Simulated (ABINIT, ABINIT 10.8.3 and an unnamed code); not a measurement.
**SrGaSiH (P3m1): one GW calculation in two programs**

Wanted: a cross-check of GW on SrGaSiH (P3m1) between programs and kinds of potentials.

Program: ABINIT 10.8.3 and the unnamed code. Level of theory: LDA and many-body steps on it, plane waves. Results are calculated unless marked as measured.

## Step 1: Set-up

The structure is trigonal, space group P3m1 (No. 156). Conventional cell: a = 4.188 Å, b = 4.188 Å, c = 5.003 Å, α = 90.00°, β = 90.00°, γ = 120.00°. Nearest to Sr lie 3 H at 2.47 Å and 3 Si at 3.28 Å and 3 Ga at 3.31 Å. Ga has 1 H at 1.77 Å and 3 Si at 2.47 Å nearest. Nearest to Si lie 3 Ga at 2.47 Å and 3 Sr at 3.28 Å and 3 H at 3.33 Å. H has 1 Ga at 1.77 Å and 3 Sr at 2.47 Å nearest. Farther neighbours are not listed.

Structure file:

```cif
data_structure
_symmetry_space_group_name_H-M 'P3m1'
_symmetry_Int_Tables_number 156
_cell_length_a 4.1881
_cell_length_b 4.1881
_cell_length_c 5.0025
_cell_angle_alpha 90.000
_cell_angle_beta 90.000
_cell_angle_gamma 120.000
_cell_volume 75.99
loop_
_atom_site_label
_atom_site_type_symbol
_atom_site_symmetry_multiplicity
_atom_site_Wyckoff_symbol
_atom_site_fract_x
_atom_site_fract_y
_atom_site_fract_z
_atom_site_occupancy
Sr1 Sr 1 a 0.00000 0.00000 0.00000 1
Ga1 Ga 1 c 0.66667 0.33333 0.54940 1
Si1 Si 1 b 0.33333 0.66667 0.44440 1
H1 H 1 c 0.66667 0.33333 0.90310 1
```

The cell and positions come from the Crystallography Open Database and are kept as given unless a step says otherwise.

## Step 2: Empty states on the mesh, 3×3×2 mesh, 155 bands

This step: ABINIT 10.8.3; DFT, LDA, plane waves, norm-conserving pseudopotentials.

The sums over transitions need many empty states on a uniform mesh; this step solves for them.

The input, run.abi:

```
acell 3*1.0 Angstrom
rprim 
  4.188100000006 -0.000000000001 0.000000000000
  -2.094050000002 3.627000993595 0.000000000000
  0.000000000000 0.000000000000 5.002500000000
ntypat 4
znucl 38 31 14 1
natom 4
typat 1 2 3 4
xred 
  0.000000000000 0.000000000000 0.000000000000
  0.666666666667 0.333333333333 0.549400000000
  0.333333333333 0.666666666667 0.444400000000
  0.666666666667 0.333333333333 0.903100000000
pp_dirpath "pseudos"
pseudos "Sr.upf, Ga.upf, Si.upf, H.upf"
ecut 45
ngkpt 3 3 2
nshiftk 1
shiftk 0 0 0
kptopt 1
chksymbreak 0
iscf -2
irdden 1
istwfk *1
nband 155
nbdbuf 14
tolwfr 1e-09
nstep 60
prtvol 0
indata_prefix "in"
outdata_prefix "out"
tmpdata_prefix "tmp"
```

Started as:

```bash
> OMP_NUM_THREADS=1 mpirun -n 4 abinit run.abi > log
```

Numbers of over 12 decimals in the logs are rounded to 6 here.

The program printed:

```text
.Version 10.8.3 of ABINIT. v10.8.2 released Aug 2026.

 Symmetries : space group P3 m 1 (#156); Bravais hP (primitive hexag.)
[... echo of the input left out ...]
== DATASET  1 ==================================================================
-   mpi_nproc: 4, omp_nthreads: 1 (-1 if OMP is not activated)

--- !DatasetInfo
iteration_state: {dtset: 1, }
dimensions: {natom: 4, nkpt: 6, mband: 155, nsppol: 1, nspinor: 1, nspden: 1, mpw: 7415, }
cutoff_energies: {ecut:  45.0, pawecutdg:  -1.0, }
[...]
2.83396    2.84704    2.84704    2.85282    2.87678    2.88406    2.88406    2.88480
   2.88480    2.91336    2.92938    2.92938    2.96370    2.96370    2.97149    2.98690
   2.98830    3.00120    3.00352
 prteigrs : prtvol=0 or 1, do not print more k-points.

== END DATASET(S) ==============================================================
================================================================================

 -outvars: echo values of variables after computation  --------
            nband         155
             nkpt           6
          spgroup         156
 [... the other variables as echoed above ...]

 Calculation completed.
```

Wall time 87 s (4 MPI ranks of Arm Neoverse V1, shared host); peak memory 0.43 GiB; 5.8 min of CPU time.

This step gave:

- gap: 0.6675 eV
- k of the valence top: 0, 0, 0.5
- k of the conduction bottom: 0.3333, 0.3333, 0
- least direct gap: 0.8800 eV
- k points computed: 6
- lowest point of the top converged band, above the valence top: 67.5327 eV

On this mesh the gap is 0.667 eV.

The density comes from a self-consistent run that is not shown.

## Step 3: Screening, 3×3×2 mesh, 68 bands, screening to 114.3 eV

The RPA dielectric matrix is built and inverted for each q.

This step: RPA screening on LDA, plane waves, norm-conserving pseudopotentials.

Changes to run.abi since step 2:

```diff
@@ -22,10 +22,11 @@
 chksymbreak 0
-iscf -2
-irdden 1
 istwfk *1
-nband 155
-nbdbuf 14
-tolwfr 1e-09
-nstep 60
-prtvol 0
+occopt 1
+irdwfk 1
+optdriver 3
+nband 68
+ecuteps 4.2
+inclvkb 2
+awtr 1
+symchi 1
 indata_prefix "in"
```

The program printed:

```text
.Version 10.8.3 of ABINIT. v10.8.2 released Aug 2026.

 Symmetries : space group P3 m 1 (#156); Bravais hP (primitive hexag.)
[... echo of the input left out ...]
== DATASET  1 ==================================================================
-   mpi_nproc: 4, omp_nthreads: 1 (-1 if OMP is not activated)

--- !DatasetInfo
iteration_state: {dtset: 1, }
dimensions: {natom: 4, nkpt: 6, mband: 68, nsppol: 1, nspinor: 1, nspden: 1, mpw: 7415, }
cutoff_energies: {ecut:  45.0, pawecutdg:  -1.0, }
electrons: {nelect:   3.60000000E+01, charge:   0.00000000E+00, occopt:   1.00000000E+00, tsmear:   1.00000000E-02, }

 SCREENING: Calculation of the susceptibility and dielectric matrices

 Based on a program developped by R.W. Godby, V. Olevano, G. Onida, and L. Reining.
 Incorporated in ABINIT by V. Olevano, G.-M. Rignanese, and M. Torrent.
.Using double precision arithmetic ; gwpc =  8

[... cell and pseudopotentials left out ...]
--------------------------------------------------------------------------------

 ==== K-mesh for the wavefunctions ====
 Number of points in the irreducible wedge :     6
[... list of points left out ...]
 Together with  6 symmetry operations and time-reversal symmetry
 yields    18 points in the full Brillouin Zone.

 ==== Q-mesh for the screening function ====
 Number of points in the irreducible wedge :     6
[... list of points left out ...]
 Together with  6 symmetry operations and time-reversal symmetry
 yields    18 points in the full Brillouin Zone.

 setmesh: FFT mesh size selected  =    27x   27x   40
          total number of points  =        29160

 vcoul_init : cutoff-mode = AUXILIARY_FUNCTION
 q-points for optical limit:   1
     1)      0.000010    0.000020    0.000030

- screening: taking advantage of time-reversal symmetry
- Maximum band index for partially occupied states nbvw = 18
- Remaining bands to be divided among processors   nbcw = 50
- Number of bands treated by each node ~12

 Number of electrons calculated from density =   36.0000; Expected =   36.0000
 average of density, n =  0.070203
 r_s =    1.5038
 omega_plasma =   25.5583 [eV]

 calculating chi0 at frequencies [eV] :
  1    0.000000E+00    0.000000E+00
  2    0.000000E+00    2.555834E+01

--------------------------------------------------------------------------------
  q-point number  1        q = ( 0.000000, 0.000000, 0.000000) [r.l.u.]
--------------------------------------------------------------------------------
[... chi0 elements left out ...]
 For q-point:  0.000010 0.000020 0.000030
  dielectric constant =  41.3595
  dielectric constant without local fields =  45.8927

  Average fulfillment of the sum rule on Im[epsilon] for q-point    1 :     39.13  [%]
[... wings left out ...]
  q-point number  2        q = ( 0.333333, 0.000000, 0.000000) [r.l.u.]
--------------------------------------------------------------------------------
[... chi0 elements left out ...]
  Average fulfillment of the sum rule on Im[epsilon] for q-point    2 :     44.89  [%]

 [... 4 further q-points ...]
```

The job ended after 17 s (4 MPI ranks; peak memory 0.83 GiB; 67 s of CPU time).

This step gave:

| Quantity | Value |
| --- | --- |
| ε∞ with local fields, on this mesh, along the program's q direction | 41.36 |
| the same without local fields | 45.89 |
| plasma frequency | 25.56 eV |
| plane waves in the screening matrix | 225 |

Local fields lower ε∞ by 10 %. On a Γ-centred mesh this coarse the value itself is usually too large, while a short band sum pulls it down.

## Step 4: ABINIT, norm-conserving, Godby-Needs plasmon pole

The self-energy is evaluated for the states that the input lists, and the levels follow from it, in one-shot runs by the linearised quasiparticle equation.

This step: G0W0 on LDA, plane waves, norm-conserving pseudopotentials.

Changes to run.abi since step 3:

```diff
@@ -25,8 +25,19 @@
 irdwfk 1
-optdriver 3
+optdriver 4
 nband 68
+gwcalctyp 0
+ecutsigx 45
+symsigma 1
+nkptgw 3
+kptgw 
+  0.0000000000 0.0000000000 0.5000000000
+  0.3333333333 0.3333333333 0.0000000000
+  0.0000000000 0.0000000000 0.0000000000
+bdgw 
+  16 21
+  17 20
+  17 21
 ecuteps 4.2
-inclvkb 2
-awtr 1
-symchi 1
+irdscr 1
+ppmodel 1
 indata_prefix "in"
```

The program printed:

```text
.Version 10.8.3 of ABINIT. v10.8.2 released Aug 2026.

 Symmetries : space group P3 m 1 (#156); Bravais hP (primitive hexag.)
[... echo of the input left out ...]
== DATASET  1 ==================================================================
-   mpi_nproc: 4, omp_nthreads: 1 (-1 if OMP is not activated)

--- !DatasetInfo
iteration_state: {dtset: 1, }
dimensions: {natom: 4, nkpt: 6, mband: 68, nsppol: 1, nspinor: 1, nspden: 1, mpw: 7415, }
cutoff_energies: {ecut:  45.0, pawecutdg:  -1.0, }
electrons: {nelect:   3.60000000E+01, charge:   0.00000000E+00, occopt:   1.00000000E+00, tsmear:   1.00000000E-02, }

 SIGMA: Calculation of the GW corrections

 Based on a program developped by R.W. Godby, V. Olevano, G. Onida, and L. Reining.
 Incorporated in ABINIT by V. Olevano, G.-M. Rignanese, and M. Torrent.
.Using double precision arithmetic ; gwpc =  8

[... cell and pseudopotentials left out ...]
--------------------------------------------------------------------------------

 ==== K-mesh for the wavefunctions ====
 Number of points in the irreducible wedge :     6
[... list of points left out ...]
 Together with  6 symmetry operations and time-reversal symmetry
 yields    18 points in the full Brillouin Zone.

 ==== Q-mesh for screening function ====
 Number of points in the irreducible wedge :     6
[... list of points left out ...]
 Together with  6 symmetry operations and time-reversal symmetry
 yields    18 points in the full Brillouin Zone.

 vcoul_init : cutoff-mode = AUXILIARY_FUNCTION
 q-points for optical limit:   1
     1)      0.000010    0.000020    0.000030
 setmesh: FFT mesh size selected  =    45x   45x   60
          total number of points  =       121500

 Number of electrons calculated from density =   36.0000; Expected =   36.0000
 average of density, n =  0.070203
 r_s =    1.5038
 omega_plasma =   25.5583 [eV]

 === KS Band Gaps ===
  >>>> For spin  1
   Minimum direct gap =   0.8800 [eV], located at k-point      :   0.0000  0.0000  0.5000
   Fundamental gap    =   0.6674 [eV], Top of valence bands at :   0.0000  0.0000  0.5000
                                       Bottom of conduction at :   0.3333  0.3333  0.0000
 SIGMA fundamental parameters:
 PLASMON POLE MODEL  1
 number of plane-waves for SigmaX                 7415
 number of plane-waves for SigmaC and W            225
 number of plane-waves for wavefunctions          7415
 number of bands                                    68
 number of independent spin polarizations            1
 number of spinorial components                      1
 number of k-points in IBZ                           6
 number of q-points in IBZ                           6
 number of symmetry operations                       6
 number of k-points in BZ                           18
 number of q-points in BZ                           18
 number of frequencies for dSigma/dE                 9
 frequency step for dSigma/dE [eV]                0.25
 number of omega for Sigma on real axis              0
 max omega for Sigma on real axis  [eV]           0.00
 zcut for avoiding poles [eV]                     0.10

 EPSILON^-1 parameters (SCR file):
 dimension of the eps^-1 matrix on file            225
 dimension of the eps^-1 matrix used               225
 number of plane-waves for wavefunctions          7415
 number of bands                                    68
 number of q-points in IBZ                           6
 number of frequencies                               2
 number of real frequencies                          1
 number of imag frequencies                          1

 matrix elements of self-energy operator (all in [eV])

 Perturbative Calculation

--- !SelfEnergy_ee
iteration_state: {dtset: 1, }
kpoint     : [   0.000,    0.000,    0.500, ]
spin       : 1
KS_gap     :    0.880
QP_gap     :    1.731
Delta_QP_KS:    0.851
data: !SigmaeeData |
     Band     E0 <VxcDFT>   SigX SigC(E0)      Z dSigC/dE  Sig(E)    E-E0       E
       16   5.890 -11.718 -13.136   1.445   0.776  -0.289 -11.697   0.021   5.911
       17   5.890 -11.718 -13.136   1.445   0.776  -0.289 -11.697   0.021   5.911
       18   6.154 -10.795 -12.022   1.115   0.775  -0.290 -10.881  -0.086   6.067
       19   7.034 -12.260  -7.595  -3.682   0.777  -0.286 -11.496   0.764   7.798
       20   7.826 -10.740  -6.174  -3.655   0.790  -0.266 -10.021   0.719   8.545
       21   7.826 -10.740  -6.174  -3.655   0.790  -0.266 -10.021   0.719   8.545

--- !SelfEnergy_ee
iteration_state: {dtset: 1, }
kpoint     : [   0.333,    0.333,    0.000, ]
spin       : 1
KS_gap     :    1.565
QP_gap     :    2.155
Delta_QP_KS:    0.589
data: !SigmaeeData |
     Band     E0 <VxcDFT>   SigX SigC(E0)      Z dSigC/dE  Sig(E)    E-E0       E
[...]
--- !SelfEnergy_ee
iteration_state: {dtset: 1, }
kpoint     : [   0.000,    0.000,    0.000, ]
spin       : 1
KS_gap     :    1.462
QP_gap     :    2.003
Delta_QP_KS:    0.541
data: !SigmaeeData |
     Band     E0 <VxcDFT>   SigX SigC(E0)      Z dSigC/dE  Sig(E)    E-E0       E
[...]
19   6.905 -11.241  -6.919  -3.544   0.779  -0.283 -10.635   0.606   7.511
       20   9.244 -10.669  -6.003  -3.960   0.778  -0.285 -10.119   0.549   9.794
       21   9.244 -10.669  -6.003  -3.960   0.778  -0.285 -10.119   0.549   9.794

== END DATASET(S) ==============================================================
================================================================================

 -outvars: echo values of variables after computation  --------
           etotal      0.0000000000E+00
            nband          68
             nkpt           6
          spgroup         156
 [... the other variables as echoed above ...]

 Calculation completed.
```

It took 9.4 s on 4 MPI ranks; peak memory 0.66 GiB.

Numbers from this step:

```
G0W0 gap on the points computed              : 1.299 eV
starting gap on the mesh                     : 0.6675 eV
k of the valence top                         : 0, 0, 0.5
k of the conduction bottom                   : 0.3333, 0.3333, 0
Z at the valence top                         : 0.775
Z at the conduction bottom                   : 0.793
least direct G0W0 gap on the computed points : 1.731 eV
```

The gap on the mesh goes from 0.67 eV to 1.30 eV, a correction of +0.63 eV.

(Part 1 of 2 ends here.)

[Paths, hosts, dates, memory and timing lines, banners, echoed tables and standing remarks are left out of the program output.]

[Logs are printed without paths, hosts, clocks, repeated set-up lines and the standing remarks that a program may print on its own settings, such as how far it seeks lower states.]

[Runs of the session that timed out or met a known fault of the program may be left out.]

[Hosts, paths, dates, database ids (printed as entryN), source tags and the programs' standing remarks are cut or masked in the printed files.]

[G0W0 gaps are taken among the corrected bands and points alone; a level outside them can change the order at an edge.]

[Where the unnamed code stands beside ABINIT at settings called matched, ABINIT's density can come from a denser mesh and the files from another edition; pairs whose starting gaps differed by over 0.03 eV were left out, so agreement reads better than it is.]
